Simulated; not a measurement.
## Deformation potentials of CsHS (I4/m) by GW

Does the cheap functional get the change of gap under strain right for CsHS (I4/m)?

Method: a semilocal functional, HSE06 and G0W0, plane waves, PAW.

Most raw output is cut from this account.

### Step 1. Set-up

The structure is tetragonal, space group I4/m (No. 87). Conventional cell: a = 8.310 Å, b = 8.310 Å, c = 9.163 Å, α = 90.00°, β = 90.00°, γ = 90.00°. Cs has 4 H at 3.22 Å and 8 S at 3.69 to 3.76 Å nearest. Nearest to Cs lie 4 H at 3.25 Å and 8 S at 3.68 to 3.78 Å. Nearest to H lie 2 S at 1.35 to 2.73 Å and 2 H at 3.02 Å and 4 Cs at 3.22 to 3.25 Å. Nearest to S lie 2 H at 1.35 to 2.73 Å and 8 Cs at 3.68 to 3.78 Å. Farther neighbours and most contacts between anions are not listed.

The start is the Materials Project's (PBE, PBE+U or r2SCAN) relaxed structure. Spin-orbit coupling is left out unless a step names it.

### Step 2. Unstrained: relaxing the ions

A relaxation at this level of theory: leftover forces would pass straight into the levels.

This step: DFT, PBE, plane waves, PAW; PAW set soft_1.

input.yaml reads:

```yaml
crystal:
  lattice:
    - [-4.154961405, 4.154961405, 4.58144418]
    - [4.154961405, -4.154961405, 4.58144418]
    - [4.154961405, 4.154961405, -4.58144418]
  atoms:
    - { symbol: Cs, position: [0.25, 0.75, 0.5] }
    - { symbol: Cs, position: [0.26720894, 0.26720894, 0.0] }
    - { symbol: Cs, position: [0.73279106, 0.73279106, 0.0] }
    - { symbol: Cs, position: [0.75, 0.25, 0.5] }
    - { symbol: H, position: [0.08607895, 0.24183836, 0.3279173] }
    - { symbol: H, position: [0.24183836, 0.91392105, 0.15575941] }
    - { symbol: H, position: [0.75816164, 0.08607895, 0.84424059] }
    - { symbol: H, position: [0.91392105, 0.75816164, 0.6720827] }
    - { symbol: S, position: [0.24180129, 0.7513229, 0.99312419] }
    - { symbol: S, position: [0.2486771, 0.24180129, 0.49047839] }
    - { symbol: S, position: [0.7513229, 0.75819871, 0.50952161] }
    - { symbol: S, position: [0.75819871, 0.2486771, 0.00687581] }
kpoints:
  mp_grid: { grid: [4, 4, 4] }
hamiltonian:
  xc: pbe
  pseudopotentials: { kind: paw, paw: { folder: soft_1 } }
scf:
  occupations: { method: fermi_dirac, width: 0.02 }
relax:
  f_tol: 0.01
output:
  write_density: true
  write_potential: true
  elf: true
  volumetric_format: npy
```

Run with:

```bash
dft run input.yaml --threads 2 --pin off --max-ram 92160MiB --backend cuda --events-out ev --progress --plain --runs-dir out --devices 1 --max-vram 13GiB
```

Elapsed: 15 s, on 1 × NVIDIA H100 80GB HBM3 (shared by 6 runs) with 2 threads of AMD EPYC 7R13 (Zen 3), shared host; peak memory 1 GiB; 16 s of CPU time.

Step by step:

| step | energy less that of the first step (eV) | largest force component (eV/Å) |
| --- | --- | --- |
| 1 | 0.0000 | 0.3111 |
| 2 | -0.0087 | 0.1649 |
| 3 | -0.0111 | 0.0263 |
| 4 | -0.0113 | 0.0042 |

The run keeps the 8 symmetry operations that it works with, so distortions that break them were not tested.

The atoms that moved most (Å):

| atom | dx | dy | dz | length |
| --- | --- | --- | --- | --- |
| S11 | 0.036 | -0.002 | 0.000 | 0.036 |
| S9 | -0.002 | -0.036 | 0.000 | 0.036 |
| S10 | -0.036 | 0.002 | 0.000 | 0.036 |
| S12 | 0.002 | 0.036 | 0.000 | 0.036 |
| H7 | -0.013 | 0.027 | 0.000 | 0.030 |
| H6 | 0.013 | -0.027 | 0.000 | 0.030 |
| H5 | -0.027 | -0.013 | 0.000 | 0.030 |
| H8 | 0.027 | 0.013 | 0.000 | 0.030 |

### Step 3. Unstrained: PBE

input.yaml reads:

```yaml
crystal:
  lattice:
    - [-4.154961405, 4.154961405, 4.58144418]
    - [4.154961405, -4.154961405, 4.58144418]
    - [4.154961405, 4.154961405, -4.58144418]
  atoms:
    - { symbol: Cs, position: [0.25, 0.75, 0.5] }
    - { symbol: Cs, position: [0.2702754594, 0.2702754594, 0.0] }
    - { symbol: Cs, position: [0.7297245406, 0.7297245406, 0.0] }
    - { symbol: Cs, position: [0.75, 0.25, 0.5] }
    - { symbol: H, position: [0.08453739, 0.2386240677, 0.3231614578] }
    - { symbol: H, position: [0.2386240677, 0.91546261, 0.1540866777] }
    - { symbol: H, position: [0.7613759323, 0.08453739, 0.8459133223] }
    - { symbol: H, position: [0.91546261, 0.7613759323, 0.6768385422] }
    - { symbol: S, position: [0.23749377, 0.7510978029, 0.9885915729] }
    - { symbol: S, position: [0.2489021971, 0.23749377, 0.4863959671] }
    - { symbol: S, position: [0.7510978029, 0.76250623, 0.5136040329] }
    - { symbol: S, position: [0.76250623, 0.2489021971, 0.0114084271] }
kpoints:
  mp_grid: { grid: [4, 4, 4] }
  band_path:
    path:
      - [0.0, 0.0, 0.0]
      - [0.0, 0.0, 0.5]
      - [0.25, 0.25, 0.25]
      - [0.0, 0.5, 0.0]
      - [0.5, 0.5, -0.5]
      - [0.45562182, 0.54437818, -0.45562182]
      - [-0.45562182, 0.45562182, 0.45562182]
      - [-0.41124364, 0.41124364, 0.5]
    npoints: 1
hamiltonian:
  xc: pbe
  pseudopotentials: { kind: paw, paw: { folder: soft_1 } }
scf:
  occupations: { method: fermi_dirac, width: 0.02 }
  n_extra_bands: 8
output:
  eigenvalues: true
  forces: true
  stress: true
  write_density: true
  write_potential: true
  elf: true
  volumetric_format: npy
```

Run time: 14 s. Hardware: 1 × NVIDIA H100 80GB HBM3 (shared by 6 runs) with 2 threads; peak memory 1 GiB.

This step gave:

| Quantity | Value |
| --- | --- |
| pressure | 0.5021 GPa |
| gap | 3.476 eV |
| valence top at | Γ |
| conduction bottom at | Γ |
| least direct gap | 3.476 eV |

The gap is direct, at Γ.

### Step 4. Unstrained: G0W0

G0W0 replaces the xc potential by the self-energy, built once from these orbitals. Only a window of levels is corrected, while the sums run over the empty bands that the input names. This step takes PAW set soft_1 files.

This step: G0W0 on PBE, plane waves, PAW; PAW set soft_1.

input.yaml, the sections that differ from step 3:

```yaml
kpoints:
  mp_grid: { grid: [2, 2, 2] }
scf:
  occupations: { method: fixed }
gw:
  n_empty_bands: 1064
  ecut_chi: 130.0
  qp_bands: [v4, c4]
  qp_kpoints: band_edges
  screening: { model: contour_deformation }
# crystal, hamiltonian: as in step 3
# output: removed
```

It took 20 s on 1 × NVIDIA H100 80GB HBM3 (shared by 6 runs) with 2 threads; peak memory 2.4 GiB.

This step gave:

```yaml
bands_summed: 1096
rpa_eps_infinity_on_this_mesh_eigenvalues: 3.275, 3.418, 3.418
plane_waves_in_the_screening_matrix: 1041
q_points_in_the_mesh: 8
g0w0_gap_on_the_mesh: 5.410 eV
k_of_the_valence_top: 0, 0, 0
k_of_the_conduction_bottom: 0, 0, 0
starting_gap_on_the_mesh: 3.464 eV
z_at_the_valence_top: 0.7618
z_at_the_conduction_bottom: 0.8212
least_direct_g0w0_gap_on_the_computed_points: 5.410 eV
```

The gap on the mesh goes from 3.46 eV to 5.41 eV, a correction of +1.95 eV, though a band edge has moved to another state.

### Step 5. Unstrained: HSE06

HSE06 mixes in a quarter of exact exchange at short range. Exchange couples all pairs of k points, which makes a full band path dear, so levels are read on the mesh and at chosen points.

This step: DFT, HSE06, plane waves, PAW; PAW set soft_1.

Changes to input.yaml since step 4:

```diff
@@ -20,4 +20,15 @@
   mp_grid: { grid: [2, 2, 2] }
+  band_path:
+    path:
+      - [0.0, 0.0, 0.0]
+      - [0.0, 0.0, 0.5]
+      - [0.25, 0.25, 0.25]
+      - [0.0, 0.5, 0.0]
+      - [0.5, 0.5, -0.5]
+      - [0.45562182, 0.54437818, -0.45562182]
+      - [-0.45562182, 0.45562182, 0.45562182]
+      - [-0.41124364, 0.41124364, 0.5]
+    npoints: 1
 hamiltonian:
-  xc: pbe
+  xc: hse06
   pseudopotentials: { kind: paw, paw: { folder: soft_1 } }
@@ -25,7 +36,8 @@
   occupations: { method: fixed }
-gw:
-  n_empty_bands: 1064
-  ecut_chi: 130.0
-  qp_bands: [v4, c4]
-  qp_kpoints: band_edges
-  screening: { model: contour_deformation }
+  n_extra_bands: 8
+output:
+  eigenvalues: true
+  write_density: true
+  write_potential: true
+  elf: true
+  volumetric_format: npy
```

It took 18 s on 1 × NVIDIA H100 80GB HBM3 (shared by 6 runs) with 2 threads; peak memory 1.1 GiB; 25 s of CPU time.

Numbers from this step:

```yaml
gap: 4.558 eV
valence_top_at: Γ
conduction_bottom_at: Γ
least_direct_gap: 4.558 eV
exact_exchange_fraction: 0.25
```

The gap stands +1.08 eV against PBE.

### Step 6. Hydrostatic +2.0 %: relaxing the ions

This step: DFT, PBE, plane waves, PAW; PAW set soft_1.

The cell differs from the one that the last finished run ended in (a 7.451 → 7.600 Å, b 7.451 → 7.600 Å, c 7.451 → 7.600 Å).

input.yaml reads:

```yaml
crystal:
  lattice:
    - [-4.2380606331, 4.2380606331, 4.6730730636]
    - [4.2380606331, -4.2380606331, 4.6730730636]
    - [4.2380606331, 4.2380606331, -4.6730730636]
  atoms:
    - { symbol: Cs, position: [0.25, 0.75, 0.5] }
    - { symbol: Cs, position: [0.2702754594, 0.2702754594, 0.0] }
    - { symbol: Cs, position: [0.7297245406, 0.7297245406, 0.0] }
    - { symbol: Cs, position: [0.75, 0.25, 0.5] }
    - { symbol: H, position: [0.08453739, 0.2386240677, 0.3231614578] }
    - { symbol: H, position: [0.2386240677, 0.91546261, 0.1540866777] }
    - { symbol: H, position: [0.7613759323, 0.08453739, 0.8459133223] }
    - { symbol: H, position: [0.91546261, 0.7613759323, 0.6768385422] }
    - { symbol: S, position: [0.23749377, 0.7510978029, 0.9885915729] }
    - { symbol: S, position: [0.2489021971, 0.23749377, 0.4863959671] }
    - { symbol: S, position: [0.7510978029, 0.76250623, 0.5136040329] }
    - { symbol: S, position: [0.76250623, 0.2489021971, 0.0114084271] }
kpoints:
  mp_grid: { grid: [4, 4, 4] }
hamiltonian:
  xc: pbe
  pseudopotentials: { kind: paw, paw: { folder: soft_1 } }
scf:
  occupations: { method: fermi_dirac, width: 0.02 }
relax:
  f_tol: 0.01
```

Run time: 11 s. Hardware: 1 × NVIDIA H100 80GB HBM3 (shared by 6 runs) with 2 threads; peak memory 0.98 GiB.

Relaxation path:

| step | energy less that of the first step (eV) | largest force component (eV/Å) |
| --- | --- | --- |
| 1 | 0.0000 | 0.5673 |
| 2 | -0.0266 | 0.2624 |
| 3 | -0.0342 | 0.0262 |
| 4 | -0.0345 | 0.0131 |
| 5 | -0.0347 | 0.0040 |

Forces are held to the 8 operations that the run works with; a distortion that breaks them can't arise in this run.

The atoms that moved most (Å):

| atom | dx | dy | dz | length |
| --- | --- | --- | --- | --- |
| H8 | 0.002 | -0.059 | 0.000 | 0.059 |
| H6 | -0.059 | -0.002 | 0.000 | 0.059 |
| H5 | -0.002 | 0.059 | 0.000 | 0.059 |
| H7 | 0.059 | 0.002 | 0.000 | 0.059 |
| S9 | -0.029 | -0.013 | 0.000 | 0.032 |
| S12 | 0.029 | 0.013 | 0.000 | 0.032 |
| S10 | -0.013 | 0.029 | 0.000 | 0.032 |
| S11 | 0.013 | -0.029 | 0.000 | 0.032 |

Final coordinates:

```cif
data_structure
_symmetry_space_group_name_H-M 'P 1'
_symmetry_Int_Tables_number 1
_cell_length_a 7.6000
_cell_length_b 7.6000
_cell_length_c 7.6000
_cell_angle_alpha 112.215
_cell_angle_beta 112.215
_cell_angle_gamma 104.114
_cell_volume 335.74
loop_
_atom_site_label
_atom_site_type_symbol
_atom_site_fract_x
_atom_site_fract_y
_atom_site_fract_z
_atom_site_occupancy
Cs1 Cs 0.25000 0.75000 0.50000 1
Cs2 Cs 0.26992 0.26992 0.00000 1
Cs3 Cs 0.73008 0.73008 0.00000 1
Cs4 Cs 0.75000 0.25000 0.50000 1
H5 H 0.09144 0.23844 0.32989 1
H6 H 0.23844 0.90856 0.14700 1
H7 H 0.76156 0.09144 0.85300 1
H8 H 0.90856 0.76156 0.67011 1
S9 S 0.23596 0.74762 0.98358 1
S10 S 0.25238 0.23596 0.48834 1
S11 S 0.74762 0.76404 0.51166 1
S12 S 0.76404 0.25238 0.01642 1
```

### Step 7. Hydrostatic +2.0 %: PBE

input.yaml reads:

```yaml
crystal:
  lattice:
    - [-4.2380606331, 4.2380606331, 4.6730730636]
    - [4.2380606331, -4.2380606331, 4.6730730636]
    - [4.2380606331, 4.2380606331, -4.6730730636]
  atoms:
    - { symbol: Cs, position: [0.25, 0.75, 0.5] }
    - { symbol: Cs, position: [0.2699198871, 0.2699198871, 0.0] }
    - { symbol: Cs, position: [0.7300801129, 0.7300801129, 0.0] }
    - { symbol: Cs, position: [0.75, 0.25, 0.5] }
    - { symbol: H, position: [0.0914446501, 0.2384441448, 0.3298887949] }
    - { symbol: H, position: [0.2384441448, 0.9085553499, 0.1469994947] }
    - { symbol: H, position: [0.7615558552, 0.0914446501, 0.8530005053] }
    - { symbol: H, position: [0.9085553499, 0.7615558552, 0.6701112051] }
    - { symbol: S, position: [0.2359576595, 0.7476183136, 0.9835759731] }
    - { symbol: S, position: [0.2523816864, 0.2359576595, 0.488339346] }
    - { symbol: S, position: [0.7476183136, 0.7640423405, 0.511660654] }
    - { symbol: S, position: [0.7640423405, 0.2523816864, 0.0164240269] }
kpoints:
  mp_grid: { grid: [4, 4, 4] }
  band_path:
    path:
      - [0.0, 0.0, 0.0]
      - [0.0, 0.0, 0.5]
      - [0.25, 0.25, 0.25]
      - [0.0, 0.5, 0.0]
      - [0.5, 0.5, -0.5]
      - [0.45562182, 0.54437818, -0.45562182]
      - [-0.45562182, 0.45562182, 0.45562182]
      - [-0.41124364, 0.41124364, 0.5]
    npoints: 1
hamiltonian:
  xc: pbe
  pseudopotentials: { kind: paw, paw: { folder: soft_1 } }
scf:
  occupations: { method: fermi_dirac, width: 0.02 }
  n_extra_bands: 8
output:
  eigenvalues: true
  forces: true
  stress: true
```

It took 7.8 s on 1 × NVIDIA H100 80GB HBM3 (shared by 6 runs) with 2 threads; peak memory 0.99 GiB; 4.5 s of CPU time.

Numbers from this step:

```
pressure             : -0.2628 GPa
gap                  : 3.356 eV
valence top at       : Γ
conduction bottom at : Γ
least direct gap     : 3.356 eV
```

The gap is direct, at Γ.

### Step 8. Hydrostatic +2.0 %: G0W0

This step: G0W0 on PBE, plane waves, PAW; PAW set soft_1.

input.yaml, the sections that differ from step 7:

```yaml
kpoints:
  mp_grid: { grid: [2, 2, 2] }
scf:
  occupations: { method: fixed }
gw:
  n_empty_bands: 1064
  ecut_chi: 130.0
  qp_bands: [v4, c4]
  qp_kpoints: band_edges
  screening: { model: contour_deformation }
# crystal, hamiltonian: as in step 7
# output: removed
```

The job ended after 24 s (1 × NVIDIA H100 80GB HBM3 (shared by 6 runs) with 2 threads; peak memory 2.5 GiB; 25 s of CPU time).

This step gave:

```yaml
bands_summed: 1096
rpa_eps_infinity_on_this_mesh_eigenvalues: 3.141, 3.229, 3.229
plane_waves_in_the_screening_matrix: 1121
g0w0_gap_on_the_mesh: 5.213 eV
k_of_the_valence_top: 0, 0, 0
k_of_the_conduction_bottom: 0, 0, 0
starting_gap_on_the_mesh: 3.347 eV
least_direct_g0w0_gap_on_the_computed_points: 5.213 eV
```

The gap on the mesh goes from 3.35 eV to 5.21 eV, a correction of +1.87 eV. Between the two edge states, bare exchange in place of the xc potential would open the gap by 7.50 eV, and correlation takes back 5.64 eV.

### Step 9. Hydrostatic +2.0 %: HSE06

This step: DFT, HSE06, plane waves, PAW; PAW set soft_1.

Changes to input.yaml since step 8:

```diff
@@ -20,4 +20,15 @@
   mp_grid: { grid: [2, 2, 2] }
+  band_path:
+    path:
+      - [0.0, 0.0, 0.0]
+      - [0.0, 0.0, 0.5]
+      - [0.25, 0.25, 0.25]
+      - [0.0, 0.5, 0.0]
+      - [0.5, 0.5, -0.5]
+      - [0.45562182, 0.54437818, -0.45562182]
+      - [-0.45562182, 0.45562182, 0.45562182]
+      - [-0.41124364, 0.41124364, 0.5]
+    npoints: 1
 hamiltonian:
-  xc: pbe
+  xc: hse06
   pseudopotentials: { kind: paw, paw: { folder: soft_1 } }
@@ -25,7 +36,8 @@
   occupations: { method: fixed }
-gw:
-  n_empty_bands: 1064
-  ecut_chi: 130.0
-  qp_bands: [v4, c4]
-  qp_kpoints: band_edges
-  screening: { model: contour_deformation }
+  n_extra_bands: 8
+output:
+  eigenvalues: true
+  write_density: true
+  write_potential: true
+  elf: true
+  volumetric_format: npy
```

The job ended after 27 s (1 × NVIDIA H100 80GB HBM3 (shared by 6 runs) with 2 threads; peak memory 1.2 GiB).

Numbers from this step:

```
gap                  : 4.449 eV
valence top at       : Γ
conduction bottom at : Γ
least direct gap     : 4.449 eV
```

The gap stands +1.09 eV against PBE.

### Step 10. Hydrostatic +1.5 %: relaxing the ions

This step: DFT, PBE, plane waves, PAW; PAW set soft_1.

The cell differs from the one that the last finished run ended in (a 7.600 → 7.563 Å, b 7.600 → 7.563 Å, c 7.600 → 7.563 Å).

input.yaml reads:

```yaml
crystal:
  lattice:
    - [-4.2172858261, 4.2172858261, 4.6501658427]
    - [4.2172858261, -4.2172858261, 4.6501658427]
    - [4.2172858261, 4.2172858261, -4.6501658427]
  atoms:
    - { symbol: Cs, position: [0.25, 0.75, 0.5] }
    - { symbol: Cs, position: [0.2702754594, 0.2702754594, 0.0] }
    - { symbol: Cs, position: [0.7297245406, 0.7297245406, 0.0] }
    - { symbol: Cs, position: [0.75, 0.25, 0.5] }
    - { symbol: H, position: [0.08453739, 0.2386240677, 0.3231614578] }
    - { symbol: H, position: [0.2386240677, 0.91546261, 0.1540866777] }
    - { symbol: H, position: [0.7613759323, 0.08453739, 0.8459133223] }
    - { symbol: H, position: [0.91546261, 0.7613759323, 0.6768385422] }
    - { symbol: S, position: [0.23749377, 0.7510978029, 0.9885915729] }
    - { symbol: S, position: [0.2489021971, 0.23749377, 0.4863959671] }
    - { symbol: S, position: [0.7510978029, 0.76250623, 0.5136040329] }
    - { symbol: S, position: [0.76250623, 0.2489021971, 0.0114084271] }
kpoints:
  mp_grid: { grid: [4, 4, 4] }
hamiltonian:
  xc: pbe
  pseudopotentials: { kind: paw, paw: { folder: soft_1 } }
scf:
  occupations: { method: fermi_dirac, width: 0.02 }
relax:
  f_tol: 0.01
```

Run time: 13 s. Hardware: 1 × NVIDIA H100 80GB HBM3 (shared by 6 runs) with 2 threads; peak memory 0.98 GiB; 9.5 s of CPU time.

The steps of the relaxation:

| step | energy less that of the first step (eV) | largest force component (eV/Å) |
| --- | --- | --- |
| 1 | 0.0000 | 0.4338 |
| 2 | -0.0152 | 0.2008 |
| 3 | -0.0196 | 0.0161 |
| 4 | -0.0197 | 0.0094 |

Forces are held to the 8 operations that the run works with; a distortion that breaks them can't arise in this run.

The atoms that moved most (Å):

| atom | dx | dy | dz | length |
| --- | --- | --- | --- | --- |
| H5 | 0.000 | 0.037 | 0.000 | 0.037 |
| H8 | 0.000 | -0.037 | 0.000 | 0.037 |
| H7 | 0.037 | 0.000 | 0.000 | 0.037 |
| H6 | -0.037 | 0.000 | 0.000 | 0.037 |
| S10 | -0.006 | 0.015 | 0.000 | 0.016 |
| S12 | 0.015 | 0.006 | 0.000 | 0.016 |
| S11 | 0.006 | -0.015 | 0.000 | 0.016 |
| S9 | -0.015 | -0.006 | 0.000 | 0.016 |

Final coordinates:

```cif
data_structure
_symmetry_space_group_name_H-M 'P 1'
_symmetry_Int_Tables_number 1
_cell_length_a 7.5627
_cell_length_b 7.5627
_cell_length_c 7.5627
_cell_angle_alpha 112.215
_cell_angle_beta 112.215
_cell_angle_gamma 104.114
_cell_volume 330.82
loop_
_atom_site_label
_atom_site_type_symbol
_atom_site_fract_x
_atom_site_fract_y
_atom_site_fract_z
_atom_site_occupancy
Cs1 Cs 0.25000 0.75000 0.50000 1
Cs2 Cs 0.26962 0.26962 0.00000 1
Cs3 Cs 0.73038 0.73038 0.00000 1
Cs4 Cs 0.75000 0.25000 0.50000 1
H5 H 0.08888 0.23864 0.32752 1
H6 H 0.23864 0.91112 0.14976 1
H7 H 0.76136 0.08888 0.85024 1
H8 H 0.91112 0.76136 0.67248 1
S9 S 0.23678 0.74937 0.98615 1
S10 S 0.25063 0.23678 0.48741 1
S11 S 0.74937 0.76322 0.51259 1
S12 S 0.76322 0.25063 0.01385 1
```

(Continued in part 2 of 3.)

[Paths, hosts, dates, memory and timing lines, banners, echoed tables and standing remarks are left out of the program output.]

[Logs are printed without paths, hosts, clocks, repeated set-up lines and the standing remarks that a program may print on its own settings, such as how far it seeks lower states.]

[Runs of the session that timed out or met a known fault of the program may be left out.]

[Cells called generated may have been cut or substituted from an entry of the Crystallography Open Database or the Materials Project.]

[Hosts, paths, dates, database ids (printed as entryN), source tags and the programs' standing remarks are cut or masked in the printed files.]
